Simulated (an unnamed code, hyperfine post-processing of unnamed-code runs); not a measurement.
# Na2CuH4C4O10 (Wheatleyite): isotropic lines and sites in a paramagnetic 1H spectrum

Calculated values: DFT, PBEsol+U, plane-wave PAW, default files (PAW set soft_2), collinear spin, scalar-relativistic (unnamed code), contact and point-dipole shifts scaled to 340 K with Θ = 0 K (a pure Curie law); spin-only moments, above the ordering temperature.

```cif
data_structure
_symmetry_space_group_name_H-M 'P 1'
_symmetry_Int_Tables_number 1
_cell_length_a 3.5760
_cell_length_b 7.5333
_cell_length_c 9.4730
_cell_angle_alpha 104.107
_cell_angle_beta 98.100
_cell_angle_gamma 103.685
_cell_volume 235.07
loop_
_atom_site_label
_atom_site_type_symbol
_atom_site_fract_x
_atom_site_fract_y
_atom_site_fract_z
_atom_site_occupancy
Cu1 Cu 0.00000 0.00000 0.00000 1
Na2 Na 0.70287 0.29969 0.57483 1
Na3 Na 0.29713 0.70031 0.42517 1
O4 O 0.30802 0.39403 0.75142 1
O5 O 0.69198 0.60597 0.24858 1
O6 O 0.57038 0.00497 0.35790 1
O7 O 0.42962 0.99503 0.64210 1
O8 O 0.12243 0.34721 0.39609 1
O9 O 0.87757 0.65279 0.60391 1
O10 O 0.67396 0.90490 0.12761 1
O11 O 0.32604 0.09510 0.87239 1
O12 O 0.19149 0.23596 0.16222 1
O13 O 0.80851 0.76404 0.83778 1
C14 C 0.73559 0.02930 0.25569 1
C15 C 0.26441 0.97070 0.74431 1
C16 C 0.04000 0.22172 0.27597 1
C17 C 0.96000 0.77828 0.72403 1
H18 H 0.35235 0.31965 0.82119 1
H19 H 0.64765 0.68035 0.17881 1
H20 H 0.47733 0.52615 0.79793 1
H21 H 0.52267 0.47385 0.20207 1
```

1H MAS at 9.4 T (400.2 MHz), 20 kHz, 340 K; contact and dipolar shift alone, no orbital or quadrupolar part; lines under 1.5 % of the strongest are left out. Lines of the NMR spectrum (strongest = 100):

| position (ppm) | intensity |
| --- | --- |
| -106.0 | 3.0 |
| -103.6 | 4.7 |
| -56.0 | 35 |
| -53.6 | 41 |
| -6.0 | 100 |
| -3.6 | 85 |
| 43.9 | 20 |
| 46.3 | 24 |
| 93.9 | 8.9 |
| 96.3 | 11 |
| 146.3 | 1.6 |

Q: Find the isotropic shifts among the lines and assign them to the H sites.

Sidebands are spaced by 50 ppm (the spinning rate over the resonance of 400.2 MHz). An isotropic line need not be the tallest: it is the area-weighted centre of its own family of sidebands, and the one that stays put when the rate is changed. Isotropic shifts: -4 ppm for atom 18 and the 1 atom equivalent to it (no Cu linked through a nearest anion), reduced anisotropy 105 ppm; -6 ppm for atom 20 and the 1 atom equivalent to it (no Cu linked through a nearest anion), reduced anisotropy 93 ppm. The families' total areas stand as 1:1; where areas are equal the match rests on the calculation.

Measured cost: 16 s on 4 threads of AMD EPYC 9R45 (Zen 5), shared host (unnamed code, SCF and fields at the nuclei, PBEsol+U, spin-polarised, Na2CuH4C4O10, 21 atoms, k-mesh 7×4×3, cutoff 420 eV).

[Logs are printed without paths, hosts, clocks, repeated set-up lines and the standing remarks that a program may print on its own settings, such as how far it seeks lower states.]

[Hosts, paths, dates, database ids (printed as entryN), source tags and the programs' standing remarks are cut or masked in the printed files.]
